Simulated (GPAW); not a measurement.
Records of electronic-structure calculations.

MoSe2: optical spectrum from first principles. The structure is hexagonal, space group P6_3/mmc (No. 194). Conventional cell: a = 3.288 Å, b = 3.288 Å, c = 12.900 Å, α = 90.00°, β = 90.00°, γ = 120.00°. Nearest to Mo lie 6 Se at 2.49 Å. Se has 3 Mo at 2.49 Å nearest. Farther neighbours and most contacts between anions are not listed. The calculation used DFT, PBE, plane-wave PAW (GPAW data sets), scalar-relativistic, RPA, optical limit (and 2 further levels or steps) in GPAW 26.7.0, with response mesh 12×12×3, line width 0.15 eV, local field cutoff 50 eV, cutoff 500 eV, RPA kernel in one of its runs. The electronic dielectric constant ε∞, mean over x, y and z (by symmetry where fewer were run) (RPA) is 12.2 and the main peak of Im epsilon, first axis is 2.79 eV. It took 3 runs, 11 min in all on 1 thread of Arm Neoverse V1, shared host (the runs of this entry). At this level (PBE, RPA) MoSe2 has a mean ε∞ = 12.2 and n = 4.01 at 1550 nm (E ∥ x), and Im ε peaks at 2.8 eV (E ∥ x). On the mesh the gap is 0.87 eV and the least direct gap 1.36 eV, so on this mesh the band edges lie at different points. The database entry behind the starting cell has ideal inner coordinates that were not refined. In this version of GPAW the matrix elements of the optical limit are incomplete, which can lower ε − 1 by up to a tenth where first-row anions or d states rule, and shift it by more in d metals. Excitons and phonon-assisted transitions are missing; PBE gaps are as a rule too small, which pulls the onset down and ε∞ up. Distinct maxima of Im ε, read by a parabola through the highest points, lie at 2.79 eV (22) and 10.06 eV (4.4) for E ∥ x.

[Hosts, paths, dates, database ids (printed as entryN), source tags and the programs' standing remarks are cut or masked in the printed files.]
